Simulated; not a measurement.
**Ru_Al in AlN (P6_3mc), charge −1**

One charge state (−1) of a substitutional impurity in AlN (P6_3mc), run in a cell of 72 host atoms with 1 Al taken out and 1 Ru put in.

Main program and level: unnamed code; plane-wave PAW DFT, r2SCAN; relaxation and single points of a defect supercell at fixed charge in a uniform background.

## 1. The starting structure

The cell holds 72 atoms: 35 Al, 36 N and 1 Ru. Cell: a = 9.320 Å, b = 9.320 Å, c = 9.956 Å, α = 90.0°, β = 90.0°, γ = 120.0°. It derives from AlN (space group P6_3mc). Nearest the centre at fractional (0.444, 0.556, 0.500): Ru34 at 0.00 Å, N11 at 1.89 Å, N43 at 1.89 Å, N35 at 1.89 Å, N40 at 1.90 Å, Al9 at 3.07 Å, Al13 at 3.07 Å, Al41 at 3.07 Å. The cell carries charge −1.

As a file:

```xyz
72
Lattice="9.3196 0.0000 0.0000 -4.6598 8.0710 0.0000 0.0000 0.0000 9.9565" Properties=species:S:1:pos:R:3 pbc="T T T"
Al    1.5533    0.8968    2.4852
Al    0.0000    1.7936    4.9743
N     1.5533    0.8968    4.3848
N     0.0000    1.7936    1.8957
Al    1.5533    0.8968    7.4634
Al    0.0000    1.7936    9.9525
N     1.5533    0.8968    9.3631
N     0.0000    1.7936    6.8739
Al    0.0000    3.5871    2.4852
Al   -1.5533    4.4839    4.9743
N     0.0000    3.5871    4.3848
N    -1.5533    4.4839    1.8957
Al    0.0000    3.5871    7.4634
Al   -1.5533    4.4839    9.9525
N     0.0000    3.5871    9.3631
N    -1.5533    4.4839    6.8739
Al   -1.5533    6.2774    2.4852
Al   -3.1065    7.1742    4.9743
N    -1.5533    6.2774    4.3848
N    -3.1065    7.1742    1.8957
Al   -1.5533    6.2774    7.4634
Al   -3.1065    7.1742    9.9525
N    -1.5533    6.2774    9.3631
N    -3.1065    7.1742    6.8739
Al    4.6598    0.8968    2.4852
Al    3.1065    1.7936    4.9743
N     4.6598    0.8968    4.3848
N     3.1065    1.7936    1.8957
Al    4.6598    0.8968    7.4634
Al    3.1065    1.7936    9.9525
N     4.6598    0.8968    9.3631
N     3.1065    1.7936    6.8739
Al    3.1065    3.5871    2.4852
Ru    1.5533    4.4839    4.9743
N     3.1065    3.5871    4.3848
N     1.5533    4.4839    1.8957
Al    3.1065    3.5871    7.4634
Al    1.5533    4.4839    9.9525
N     3.1065    3.5871    9.3631
N     1.5533    4.4839    6.8739
Al    1.5533    6.2774    2.4852
Al    0.0000    7.1742    4.9743
N     1.5533    6.2774    4.3848
N     0.0000    7.1742    1.8957
Al    1.5533    6.2774    7.4634
Al    0.0000    7.1742    9.9525
N     1.5533    6.2774    9.3631
N     0.0000    7.1742    6.8739
Al    7.7663    0.8968    2.4852
Al    6.2130    1.7936    4.9743
N     7.7663    0.8968    4.3848
N     6.2130    1.7936    1.8957
Al    7.7663    0.8968    7.4634
Al    6.2130    1.7936    9.9525
N     7.7663    0.8968    9.3631
N     6.2130    1.7936    6.8739
Al    6.2130    3.5871    2.4852
Al    4.6598    4.4839    4.9743
N     6.2130    3.5871    4.3848
N     4.6598    4.4839    1.8957
Al    6.2130    3.5871    7.4634
Al    4.6598    4.4839    9.9525
N     6.2130    3.5871    9.3631
N     4.6598    4.4839    6.8739
Al    4.6598    6.2774    2.4852
Al    3.1065    7.1742    4.9743
N     4.6598    6.2774    4.3848
N     3.1065    7.1742    1.8957
Al    4.6598    6.2774    7.4634
Al    3.1065    7.1742    9.9525
N     4.6598    6.2774    9.3631
N     3.1065    7.1742    6.8739
```

Screening for the image-charge correction: ε∞ = (4.49, 4.49, 4.72), ε0 = (8.15, 8.15, 9.65), computed on the host (DFPT, PBEsol, on the r2SCAN cell), and a cell off the functional's own equilibrium shifts the ionic part.

The cell's shortest repeat is 9.3 Å.

Spin is on, and the cell's moment is fixed at 2 μB.

## 2. Relaxing the atoms, r2SCAN

Random displacements of about 0.05 Å break the site symmetry at the start, so that the relaxation can reach a distorted minimum if there is one. Forces are taken at one point at (¼, ¼, ¼). The cell holds 1 electron more than the neutral one, with a uniform background that keeps it neutral on the whole. The moment is locked at 2 μB to get this spin state; other moments, where tried, are runs of their own.

qm1_M2.relax/input.yaml reads:

```yaml
crystal:
  lattice:
    - [9.31956554, 9.0e-08, 0.0]
    - [-4.65978284, 8.07098046, 0.0]
    - [0.0, 0.0, 9.95647772]
  atoms:
    - { symbol: Al, position: [0.22222222, 0.11111111, 0.24960167] }
    - { symbol: Al, position: [0.11111111, 0.22222222, 0.49960167] }
    - { symbol: "N", position: [0.22222222, 0.11111111, 0.44039833] }
    - { symbol: "N", position: [0.11111111, 0.22222222, 0.19039833] }
    - { symbol: Al, position: [0.22222222, 0.11111111, 0.74960167] }
    - { symbol: Al, position: [0.11111111, 0.22222222, 0.99960167] }
    - { symbol: "N", position: [0.22222222, 0.11111111, 0.94039833] }
    - { symbol: "N", position: [0.11111111, 0.22222222, 0.69039833] }
    - { symbol: Al, position: [0.22222222, 0.44444444, 0.24960167] }
    - { symbol: Al, position: [0.11111111, 0.55555556, 0.49960167] }
    - { symbol: "N", position: [0.22222222, 0.44444444, 0.44039833] }
    - { symbol: "N", position: [0.11111111, 0.55555556, 0.19039833] }
    - { symbol: Al, position: [0.22222222, 0.44444444, 0.74960167] }
    - { symbol: Al, position: [0.11111111, 0.55555556, 0.99960167] }
    - { symbol: "N", position: [0.22222222, 0.44444444, 0.94039833] }
    - { symbol: "N", position: [0.11111111, 0.55555556, 0.69039833] }
    - { symbol: Al, position: [0.22222222, 0.77777778, 0.24960167] }
    - { symbol: Al, position: [0.11111111, 0.88888889, 0.49960167] }
    - { symbol: "N", position: [0.22222222, 0.77777778, 0.44039833] }
    - { symbol: "N", position: [0.11111111, 0.88888889, 0.19039833] }
    - { symbol: Al, position: [0.22222222, 0.77777778, 0.74960167] }
    - { symbol: Al, position: [0.11111111, 0.88888889, 0.99960167] }
    - { symbol: "N", position: [0.22222222, 0.77777778, 0.94039833] }
    - { symbol: "N", position: [0.11111111, 0.88888889, 0.69039833] }
    - { symbol: Al, position: [0.55555556, 0.11111111, 0.24960167] }
    - { symbol: Al, position: [0.44444444, 0.22222222, 0.49960167] }
    - { symbol: "N", position: [0.55555556, 0.11111111, 0.44039833] }
    - { symbol: "N", position: [0.44444444, 0.22222222, 0.19039833] }
    - { symbol: Al, position: [0.55555556, 0.11111111, 0.74960167] }
    - { symbol: Al, position: [0.44444444, 0.22222222, 0.99960167] }
    - { symbol: "N", position: [0.55555556, 0.11111111, 0.94039833] }
    - { symbol: "N", position: [0.44444444, 0.22222222, 0.69039833] }
    - { symbol: Al, position: [0.55555556, 0.44444444, 0.24960167] }
    - { symbol: Ru, position: [0.44444444, 0.55555556, 0.49960167], spin: 2.0 }
    - { symbol: "N", position: [0.55555556, 0.44444444, 0.44039833] }
    - { symbol: "N", position: [0.44444444, 0.55555556, 0.19039833] }
    - { symbol: Al, position: [0.55555556, 0.44444444, 0.74960167] }
    - { symbol: Al, position: [0.44444444, 0.55555556, 0.99960167] }
    - { symbol: "N", position: [0.55555556, 0.44444444, 0.94039833] }
    - { symbol: "N", position: [0.44444444, 0.55555556, 0.69039833] }
    - { symbol: Al, position: [0.55555556, 0.77777778, 0.24960167] }
    - { symbol: Al, position: [0.44444444, 0.88888889, 0.49960167] }
    - { symbol: "N", position: [0.55555556, 0.77777778, 0.44039833] }
    - { symbol: "N", position: [0.44444444, 0.88888889, 0.19039833] }
    - { symbol: Al, position: [0.55555556, 0.77777778, 0.74960167] }
    - { symbol: Al, position: [0.44444444, 0.88888889, 0.99960167] }
    - { symbol: "N", position: [0.55555556, 0.77777778, 0.94039833] }
    - { symbol: "N", position: [0.44444444, 0.88888889, 0.69039833] }
    - { symbol: Al, position: [0.88888889, 0.11111111, 0.24960167] }
    - { symbol: Al, position: [0.77777778, 0.22222222, 0.49960167] }
    - { symbol: "N", position: [0.88888889, 0.11111111, 0.44039833] }
    - { symbol: "N", position: [0.77777778, 0.22222222, 0.19039833] }
    - { symbol: Al, position: [0.88888889, 0.11111111, 0.74960167] }
    - { symbol: Al, position: [0.77777778, 0.22222222, 0.99960167] }
    - { symbol: "N", position: [0.88888889, 0.11111111, 0.94039833] }
    - { symbol: "N", position: [0.77777778, 0.22222222, 0.69039833] }
    - { symbol: Al, position: [0.88888889, 0.44444444, 0.24960167] }
    - { symbol: Al, position: [0.77777778, 0.55555556, 0.49960167] }
    - { symbol: "N", position: [0.88888889, 0.44444444, 0.44039833] }
    - { symbol: "N", position: [0.77777778, 0.55555556, 0.19039833] }
    - { symbol: Al, position: [0.88888889, 0.44444444, 0.74960167] }
    - { symbol: Al, position: [0.77777778, 0.55555556, 0.99960167] }
    - { symbol: "N", position: [0.88888889, 0.44444444, 0.94039833] }
    - { symbol: "N", position: [0.77777778, 0.55555556, 0.69039833] }
    - { symbol: Al, position: [0.88888889, 0.77777778, 0.24960167] }
    - { symbol: Al, position: [0.77777778, 0.88888889, 0.49960167] }
    - { symbol: "N", position: [0.88888889, 0.77777778, 0.44039833] }
    - { symbol: "N", position: [0.77777778, 0.88888889, 0.19039833] }
    - { symbol: Al, position: [0.88888889, 0.77777778, 0.74960167] }
    - { symbol: Al, position: [0.77777778, 0.88888889, 0.99960167] }
    - { symbol: "N", position: [0.88888889, 0.77777778, 0.94039833] }
    - { symbol: "N", position: [0.77777778, 0.88888889, 0.69039833] }
  host:
    repeats: [3, 3, 2]
    atoms:
      - { symbol: Al, position: [0.66666667, 0.33333333, 0.49920333] }
      - { symbol: Al, position: [0.33333333, 0.66666667, 0.99920333] }
      - { symbol: "N", position: [0.66666667, 0.33333333, 0.88079667] }
      - { symbol: "N", position: [0.33333333, 0.66666667, 0.38079667] }
total_charge: -1
basis:
  ecutwfc: 500
  xc_grid: 2
hamiltonian:
  xc: r2scan
  pseudopotentials: { kind: paw, paw: { folder: soft_1 } }
kpoints:
  mp_grid: { grid: [1, 1, 1], shift: [0.25, 0.25, 0.25] }
magnetization:
  spin_polarized: true
  initial_magnetization: 2
  spin_locking: { lock_magnetization: hard }
scf:
  occupations: { method: fixed }
  max_iter: 80
output:
  forces: true
  charged_corrections:
    epsilon: [4.49, 4.49, 4.72]
    static_epsilon: [8.15, 8.15, 9.65]
    defect_position: [0.444444, 0.555556, 0.499602]
relax:
  f_tol: 0.02
  max_steps: 80
  random_displacement: { amplitude: 0.05, seed: 1504 }
checkpoint:
  write: "../qm1_M2.relax.run"
  compress: false
  write_wavefunctions: true
  write_every: 100000
```

On the command line:

```bash
> dft run input.yaml --threads 4 --pin off --max-ram 15073MiB --backend cpu --events-out ev --progress --plain --runs-dir out
```

Numbers of over 12 decimals in the logs are rounded to 6 here.

The program printed:

```text
[... repeated set-up lines and file paths are left out, and long positions are rounded to six places ...]
Warning: This run holds its total moment fixed (magnetization.spin_locking.lock_magnetization: hard) and mixes its density by anderson or broyden (scf.mixing.algorithm, typed or taken by auto). [...]
Engine: dft, aarch64-unknown-linux-gnu
Pseudopotentials: kind: paw
Pseudopotential: Al, paw, valence charge 3, recommended cutoff 500 eV (meta_gga), soft_1/Al.paw
Pseudopotential: N, paw, valence charge 5, recommended cutoff 500 eV (meta_gga), soft_1/N.paw
Pseudopotential: Ru, paw, valence charge 16, recommended cutoff 500 eV (meta_gga), soft_1/Ru.paw
Functional definition: r2SCAN
  parameter k0 = 0.174
  parameter k1 = 0.065
  parameter a1 = 4.9479
  exchange = r2scan_x(k0 = k0, k1 = k1, a1 = a1)
  correlation = r2scan_c
Crystal: 72 atoms, lattice volume = 748.907 Å³
Basis set: ecut = 500 eV, 18913 PW (Γ), exchange–correlation on 144×144×150 points (8 copies of the dense FFT grid, shifted against one another)
Bands: 224, of which v1, the nominal top of the filled ones, is band 151 counted from 1 (150 counted from 0)
Symmetry: 1 space group operations
k-points: 1
Non-local potential: Al, projectors of the file, l = 0: 2, l = 1: 2, l = 2: 1
Non-local potential: N, projectors of the file, l = 0: 2, l = 1: 2, l = 2: 1
Non-local potential: Ru, projectors of the file, l = 0: 3, l = 1: 2, l = 2: 2, l = 3: 1
PAW form: soft (Blöchl's): semilocal exchange-correlation on the pseudo side does not see the compensation charge
PAW frozen core: Al, regenerated for the run's functional (the file was generated under x = pbe(κ = 0.804, μ = 0.219515), c = pbe(β = 0.066725))
PAW frozen core: N, regenerated for the run's functional (the file was generated under x = pbe(κ = 0.804, μ = 0.219515), c = pbe(β = 0.066725))
PAW frozen core: Ru, regenerated for the run's functional (the file was generated under x = pbe(κ = 0.804, μ = 0.219515), c = pbe(β = 0.066725))
PAW one-centre angular grid: Al, 302 points (default); XC on 160 Gauss nodes
PAW one-centre angular grid: N, 302 points (default); XC on 160 Gauss nodes
PAW one-centre angular grid: Ru, 590 points (default); XC on 160 Gauss nodes
Initial density: superposition of atomic densities (chi_scale 0.1, normalization cell, long waves kept (reshape's long-wave potential 0.03 eV rms))
Starting moments: Σ|m| = 2 μB on 1 of 72 sites
Initial wavefunctions: pseudopotential atomic-orbital guess
Functional: x = r2scan, c = r2scan; τ floored in thin density (d = 2e-4 eV/Å³)
SCF iter   1: F=—  HF=-38788.854565 eV  |F-HF|=—  |Δ(HF+E_count)|=         —  Δρ=6.72e-2 (↑6.72e-2 ↓6.62e-2)  dr2=1.59e2  dr2_τ=4.82e0  dr2_m=6.43e-1  M=2.000 μB ∫|m|=2.077 μB  β_m=1.20  ethr=3.10e-3  ⟨swp⟩=5.5  Hψ=1529  notcnv=0  defer=130
preconditioner: auto → Resta (q_TF=auto, 2.345 Å⁻¹)  ε∞=3.4  [insulator: Δε(μ)=0.165 eV  Ē_g=14.982 eV  n_scr=162 (ndim 8)  ℏωp=23.3 eV  f_vac=0.000  ε∞_Penn≈3.4]
spin=Collinear: Resta preconditioning applied to the charge; magnetization (m = ρ↑ − ρ↓) channel mixes plain (no charge-response kernel on spin).
SCF iter   2: F=—  HF=-38758.796222 eV  |F-HF|=—  |Δ(HF+E_count)|=    3.01e1  Δρ=3.46e-2 (↑3.46e-2 ↓3.46e-2)  dr2=4.30e1  dr2_τ=3.82e-1  dr2_m=6.36e-3  M=2.000 μB ∫|m|=2.116 μB  β_m=1.20  ethr=3.10e-3  ⟨swp⟩=3.0  Hψ=774  notcnv=0  defer=140  κ⁻¹=1.0e0(r=1)
SCF iter   3: F=—  HF=-38754.910901 eV  |F-HF|=—  |Δ(HF+E_count)|=    3.89e0  Δρ=1.78e-2 (↑1.77e-2 ↓1.78e-2)  dr2=5.99e0  dr2_τ=6.21e-2  dr2_m=1.13e-2  M=2.000 μB ∫|m|=2.125 μB  β_m=1.20  ethr=3.10e-3  ⟨swp⟩=2.0  Hψ=763  notcnv=0  defer=139  κ⁻¹=7.1e-2(r=2)
SCF iter   4: F=—  HF=-38755.582701 eV  |F-HF|=—  |Δ(HF+E_count)|=   6.72e-1  Δρ=1.17e-2 (↑1.17e-2 ↓1.16e-2)  dr2=2.03e0  dr2_τ=3.00e-2  dr2_m=9.00e-4  M=2.000 μB ∫|m|=2.114 μB  β_m=1.20  ethr=1.98e-3  ⟨swp⟩=2.0  Hψ=321  notcnv=0  defer=142  κ⁻¹=7.2e-3(r=3)
SCF iter   5: F=—  HF=-38755.771308 eV  |F-HF|=—  |Δ(HF+E_count)|=   1.89e-1  Δρ=2.24e-3 (↑2.24e-3 ↓2.20e-3)  dr2=8.40e-2  dr2_τ=2.68e-3  dr2_m=6.48e-4  M=2.000 μB ∫|m|=2.101 μB  β_m=1.20  ethr=6.72e-4  ⟨swp⟩=2.0  Hψ=321  notcnv=0  defer=141  κ⁻¹=9.4e-4(r=4)
SCF iter   6: F=—  HF=-38755.790724 eV  |F-HF|=—  |Δ(HF+E_count)|=   1.94e-2  Δρ=8.98e-4 (↑8.98e-4 ↓8.90e-4)  dr2=1.13e-2  dr2_τ=2.36e-4  dr2_m=1.81e-4  M=2.000 μB ∫|m|=2.097 μB  β_m=1.20  ethr=2.78e-5  ⟨swp⟩=2.5  Hψ=702  notcnv=0  defer=141  κ⁻¹=1.4e-4(r=5)
SCF iter   7: F=—  HF=-38755.792337 eV  |F-HF|=—  |Δ(HF+E_count)|=   1.61e-3  Δρ=6.27e-4 (↑6.21e-4 ↓6.27e-4)  dr2=5.31e-3  dr2_τ=1.22e-4  dr2_m=2.84e-5  M=2.000 μB ∫|m|=2.097 μB  β_m=1.20  ethr=3.74e-6  ⟨swp⟩=2.0  Hψ=327  notcnv=0  defer=142  κ⁻¹=2.3e-5(r=6)
SCF iter   8: F=—  HF=-38755.792950 eV  |F-HF|=—  |Δ(HF+E_count)|=   6.13e-4  Δρ=2.10e-4 (↑2.10e-4 ↓1.96e-4)  dr2=7.40e-4  dr2_τ=1.02e-5  dr2_m=1.05e-5  M=2.000 μB ∫|m|=2.097 μB  β_m=1.20  ethr=1.76e-6  ⟨swp⟩=2.0  Hψ=754  notcnv=0  defer=142  κ⁻¹=2.6e-6(r=7)
SCF iter   9: F=—  HF=-38755.793112 eV  |F-HF|=—  |Δ(HF+E_count)|=   1.61e-4  Δρ=1.08e-4 (↑9.50e-5 ↓1.08e-4)  dr2=1.93e-4  dr2_τ=2.14e-6  dr2_m=1.47e-6  M=2.000 μB ∫|m|=2.097 μB  β_m=1.20  ethr=2.45e-7  ⟨swp⟩=2.0  Hψ=693  notcnv=0  defer=142  κ⁻¹=7.8e-7(r=8)
[...]
relax step   9: F+E_penalty+E_count = -38759.76596062 eV  Δ(F+E_penalty+E_count) = -1.769e-4 eV  max|allowed force component| = 8.347e-3 eV/Å  Δτ_max = 0.0058 Å  (8 SCF iters, accepted)
NSCF: frozen V_eff on 1 k-points
the band table was solved once a step of the walk had ended and its energy, with any forces and stress, was formed, with the checks that follow a solve (2401 applications of the Hamiltonian). They found nothing against the state; [...]
iter 1 solved again at ethr=1.01e-11 eV; its pass at ethr=3.10e-3 eV (dr2=3.04e-8 eV) is discarded
SCF iter   1: F=—  HF=-38759.765961 eV  |F-HF|=—  |Δ(HF+E_count)|=         —  Δρ=1.59e-6 (↑1.59e-6 ↓1.49e-6)  dr2=3.04e-8  dr2_τ=6.21e-10  dr2_m=6.12e-10  M=2.000 μB ∫|m|=2.123 μB  β_m=1.20  ethr=1.01e-11  ⟨swp⟩=1.0  Hψ=1246  notcnv=0
SCF iter   2: F=-38759.765961 eV  HF=-38759.765961 eV  |F-HF|=1.11e-8  |Δ(HF+E_count)|=   8.56e-9  Δρ=1.09e-6 (↑1.09e-6 ↓1.08e-6)  dr2=1.59e-8  dr2_τ=2.91e-10  dr2_m=1.44e-10  M=2.000 μB ∫|m|=2.123 μB  ethr=1.01e-11  ⟨swp⟩=3.0  Hψ=1059  notcnv=0
SCF 10 converged in 2 iterations: F = -38759.765961 eV  dr2 = 1.59e-8
NSCF: frozen V_eff on 1 k-points
the band table was solved once a step of the walk had ended and its energy, with any forces and stress, was formed, with the checks that follow a solve (1595 applications of the Hamiltonian). They found nothing against the state; [...]
SCF converged after 2 iterations
Stability not checked: this state was not tested for a lower state beside it, because the mixer in use, unlike msr1, does not test its closes by its own steps (another_mixer; see scf.mixing.algorithm and scf.lower_state_search)
Magnetization: 2.0000 μB (152.0000 up, 150.0000 down)
Absolute magnetization: 2.1243 μB (∫|ρ↑−ρ↓|, with the PAW one-centre terms)
Spin contamination: 0.0134 ħ² per cell (⟨S²⟩ above its minimum at these occupations)
Per-site moments (μB) at R_I (Å): [(4.655309737348365e-5, 0.777086), (0.0033556, 0.748775), (0.00466802, 0.776164), [... 69 left out ...]
Free energy (F): -38759.765961 eV
Harris-Foulkes:  -38759.765961 eV  (|F-HF|=1.11e-8)
Internal energy: -38759.765961 eV  (E = F + TS)
E sigma→0 (E₀):  -38759.765961 eV
Fermi energy:    9.879670 (↑ 9.879670, ↓ 9.649222) eV
--- Per-component energies (eV) ---
  E_band       = 199.657430
  E_kinetic    = 6137.578124
  E_local      = -10398.849900  (includes V_loc(G=0)·N_el)
  E_nonlocal   = 1984.670168
  E_hartree    = 3940.692778
  E_xc         = -3604.564987
  E_vxc        = -4464.457007  (∫ρ·V_xc dr)
  E_paw        = -24829.256211  (= ΣΔE_a)
  E_vpaw       = -1183.352824  (= ΣTr[D̂ρ^β])
  E_aug_tail   = 0.000922  (compensation charges beyond the density's cutoff)
  E_vtau       = 242.682817  (kinetic-family band-sum trace: ∫τ·v_τ [+ j·A + Jᵃ·Aᵃ] dr)
  E_ewald      = -11986.557786
  E_core_change = -3.479069  (= ΣΔE_core)
  E_smearing   = -0.000000  (= −TS)
  E_closure    = 0.000000  (closes the sum)
  E_deformation_potential = -17.466568  (in the stress; not in F)
  Σ components = -38759.765961   (vs F -38759.765961, Δ=0.00e0)
--- Forces (eV/Å), atoms counted from 1 ---
  atom   1  Al     0.00035751    -0.00054239    -0.00051864
  atom   2  Al    -0.00177623    -0.00452458     0.00037447
  [... 6 atoms left out ...]
  atom   9  Al    -0.00239296    -0.00179439    -0.00762867
  [... 1 atom left out ...]
  atom  11  N      0.00224972    -0.00428086     0.00303847
  [... 1 atom left out ...]
  atom  13  Al     0.00347149     0.00215458     0.00052148
  [... 20 atoms left out ...]
  atom  34  Ru    -0.00829256     0.00516636     0.00488257
  atom  35  N      0.00405498    -0.00049836    -0.00064274
  [... 1 atom left out ...]
  atom  37  Al    -0.00050586    -0.00029883     0.00067315
  [... 2 atoms left out ...]
  atom  40  N     -0.00176638     0.00124183     0.00231674
  atom  41  Al     0.00014446     0.00140239    -0.00476887
  [... 1 atom left out ...]
  atom  43  N      0.00705929     0.00077718    -0.00005943
  [... 1 atom left out ...]
  atom  45  Al    -0.00061187    -0.00582077    -0.00077437
  [... 27 atoms left out ...]
  max |Σ_I F_I| component: 1.82e-2 eV/Å
--- Charged-cell corrections in eV (Makov–Payne, q = -1.000 e, ε = [8.150, 8.150, 9.650]) ---
  F (periodic)     = -38759.765961  (uncorrected; the corrections below are reported, never added to it)
  E_corr1          = +0.262777  (monopole, q²α_M/2ε̄L, of the cell on which ε is isotropic)
  F Makov-Payne    = -38759.503183  (F + E_corr1; no measured alignment; for a localised charge, not one spread in a band: unchecked)
  no potential alignment in this run, which stands beside a crystal: run the host's input off dft write-host-input, and read the two finished runs by dft place-levels (neither reads a slab, a wire or a sheet, whose cell leaves a vacuum)
--- Band table (eV) ---
  k-point 0 ↑: bands = ["-65.0592", "-34.5317", "-34.5213", "-34.1298", [... 216 left out ...] "18.0565", "18.1451", "18.2720", "18.3533"]
  k-point 0 ↓: bands = ["-63.7255", "-33.4647", "-32.7624", "-32.7312", [... 216 left out ...] "18.0889", "18.1735", "18.3015", "18.4205"]
--- Relaxed structure (9 steps of the walk, 9 accepted, 0 SCFs on fresh bases) ---
  F+E_penalty+E_count = -38759.76596062 eV   max|allowed force component| = 8.347e-3 eV/Å
  atoms:
    - { symbol: Al, position: [0.221898, 0.111051, 0.249774] }
    - { symbol: Al, position: [0.109059, 0.220529, 0.500625] }
    [... 6 atoms left out ...]
    - { symbol: Al, position: [0.216173, 0.441286, 0.250502] }
    [... 1 atom left out ...]
    - { symbol: N, position: [0.190645, 0.428589, 0.434659] }
    [... 1 atom left out ...]
    - { symbol: Al, position: [0.222903, 0.444676, 0.748320] }
    [... 20 atoms left out ...]
    - { symbol: Ru, position: [0.444196, 0.554938, 0.484136] }
    - { symbol: N, position: [0.570307, 0.428742, 0.434519] }
    [... 1 atom left out ...]
    - { symbol: Al, position: [0.554479, 0.444642, 0.748452] }
    [... 2 atoms left out ...]
    - { symbol: N, position: [0.444124, 0.555022, 0.697253] }
    - { symbol: Al, position: [0.557883, 0.783000, 0.250505] }
    [... 1 atom left out ...]
    - { symbol: N, position: [0.570641, 0.808541, 0.434678] }
    [... 1 atom left out ...]
    - { symbol: Al, position: [0.554485, 0.776254, 0.748307] }
    [... 27 atoms left out ...]
```

The job ended after 5.2 min (4 threads of Arm Neoverse V1, shared host; peak memory 2.8 GiB).

(Continued in part 2 of 2.)

[Logs are printed without paths, hosts, clocks, repeated set-up lines and the standing remarks that a program may print on its own settings, such as how far it seeks lower states.]

[Hosts, paths, dates, database ids (printed as entryN), source tags and the programs' standing remarks are cut or masked in the printed files.]

[A defect's name tells the site on which it was built; relaxed atoms can leave that site.]

[For some hosts the program warned that the k-mesh of the response run may be too coarse for force constants and the static dielectric constant; such warnings are not shown here.]
